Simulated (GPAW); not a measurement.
The F K edge of atom 2 in TlF (Fmmm), with 2 Tl at 2.59 Å, 2 Tl at 2.75 Å and 2 Tl at 3.04 Å (distorted octahedral, site symmetry mmm), was computed in 2 ways: full core hole (charged cell) and no core hole. Program and functional: GPAW, PBE, without spin-orbit coupling, Gaussian full width 0.9 eV up to 4 eV, rising linearly to 3.5 eV at 25 eV; cells of 2 and 8 atoms (the run without a hole in the smaller).

Each run is counted from its own lowest empty level or Fermi level and scaled to a mean of 1 over its first 20 eV.

| E (eV) | run 1 | run 2 |
| --- | --- | --- |
| -2.0 | 0.00 | 0.00 |
| -1.5 | 0.00 | 0.00 |
| -1.0 | 0.00 | 0.00 |
| -0.5 | 0.05 | 0.01 |
| 0.0 | 0.21 | 0.06 |
| 0.5 | 0.77 | 0.34 |
| 1.0 | 1.73 | 0.95 |
| 1.5 | 1.76 | 1.41 |
| 2.0 | 1.66 | 1.54 |
| 2.5 | 1.65 | 1.17 |
| 3.0 | 1.63 | 0.96 |
| 3.5 | 1.67 | 1.00 |
| 4.0 | 1.82 | 1.15 |
| 4.5 | 1.72 | 1.17 |
| 5.0 | 1.34 | 0.95 |
| 5.5 | 0.96 | 0.68 |
| 6.0 | 0.62 | 0.46 |
| 6.5 | 0.33 | 0.31 |
| 7.0 | 0.18 | 0.21 |
| 7.5 | 0.14 | 0.15 |
| 8.0 | 0.13 | 0.13 |
| 8.5 | 0.17 | 0.17 |
| 9.0 | 0.23 | 0.29 |
| 9.5 | 0.30 | 0.44 |
| 10.0 | 0.37 | 0.57 |
| 10.5 | 0.45 | 0.71 |
| 11.0 | 0.59 | 0.90 |
| 11.5 | 0.76 | 1.09 |
| 12.0 | 0.88 | 1.23 |
| 12.5 | 0.99 | 1.32 |
| 13.0 | 1.08 | 1.40 |
| 13.5 | 1.17 | 1.50 |
| 14.0 | 1.27 | 1.64 |
| 14.5 | 1.41 | 1.79 |
| 15.0 | 1.55 | 1.91 |
| 15.5 | 1.63 | 1.95 |
| 16.0 | 1.59 | 1.87 |
| 16.5 | 1.43 | 1.69 |
| 17.0 | 1.21 | 1.47 |
| 17.5 | 1.01 | 1.24 |
| 18.0 | 0.85 | 1.04 |
| 18.5 | 0.77 | 0.91 |
| 19.0 | 0.75 | 0.85 |
| 19.5 | 0.78 | 0.86 |
| 20.0 | 0.86 | 0.94 |
| 20.5 | 0.95 | 1.05 |
| 21.0 | 1.02 | 1.16 |
| 21.5 | 1.06 | 1.25 |
| 22.0 | 1.06 | 1.28 |
| 22.5 | 1.02 | 1.26 |
| 23.0 | 0.97 | 1.20 |
| 23.5 | 0.90 | 1.12 |
| 24.0 | 0.84 | 1.04 |
| 24.5 | 0.80 | 0.97 |
| 25.0 | 0.77 | 0.94 |
| 25.5 | 0.76 | 0.93 |
| 26.0 | 0.77 | 0.94 |
| 26.5 | 0.78 | 0.97 |
| 27.0 | 0.80 | 1.00 |
| 27.5 | 0.82 | 1.03 |
| 28.0 | 0.82 | 1.05 |
| 28.5 | 0.82 | 1.06 |
| 29.0 | 0.80 | 1.07 |
| 29.5 | 0.79 | 1.06 |
| 30.0 | 0.78 | 1.07 |
| 30.5 | 0.79 | 1.09 |
| 31.0 | 0.82 | 1.12 |
| 31.5 | 0.85 | 1.16 |
| 32.0 | 0.89 | 1.20 |

The database entry behind the starting cell is an old determination (1935), so it need not match the best structure at ambient conditions.

Question: Which run is which?

Run 1: no core hole (area from −2 to 6 eV 8.7, main maxima 1.2 eV (1.84), 4.1 eV (1.83), 15.6 eV (1.63) and 21.7 eV (1.07)). Run 2: full core hole (charged cell) (area from −2 to 6 eV 5.8, main maxima 1.9 eV (1.56), 4.3 eV (1.20), 15.4 eV (1.95) and 22.1 eV (1.28)). With each curve scaled to its own mean, the area from −2 to 6 eV with the hole is 5.8 against 8.7, and the centre of weight from −1 to 20 eV moves by +1.6 eV (first and strongest maxima below 20 eV: 1.2 eV (1.84), 4.1 eV (1.83) and 15.6 eV (1.63) without the hole, 1.9 eV (1.56), 4.3 eV (1.20) and 15.4 eV (1.95) with it): the weight at the onset falls, probably as the absorber's own filled states drop away from the neighbours' empty ones and mix less with them.

Measured cost of the runs behind these results (GPAW, PBE, TlF, cutoff 500 eV), all on 4 MPI ranks of Intel Xeon Platinum 8375C at 2.90GHz (Ice Lake), shared host:

| run | atoms | k-mesh | spectrum's k-mesh | empty bands | core hole | wall time |
| --- | --- | --- | --- | --- | --- | --- |
| SCF | 2 | 8×8×8 | – | – | – | 9 s |
| core-level spectrum | 2 | 8×8×8 | 7×7×7 | 29 | – | 46 s |
| core-level spectrum | 8 | 4×4×4 | 5×5×5 | 106 | FCH | 82 s |

[Hosts, paths, dates, database ids (printed as entryN), source tags and the programs' standing remarks are cut or masked in the printed files.]

[Lists of maxima count a maximum above −3 eV only where it reaches 4 % of the highest in the window and stands out from its surroundings by 2 % of it (1.5 % where it reaches 55 %); shoulders and weaker maxima are passed over, and of the rest the first, up to two pre-edge ones and the few strongest are named.]
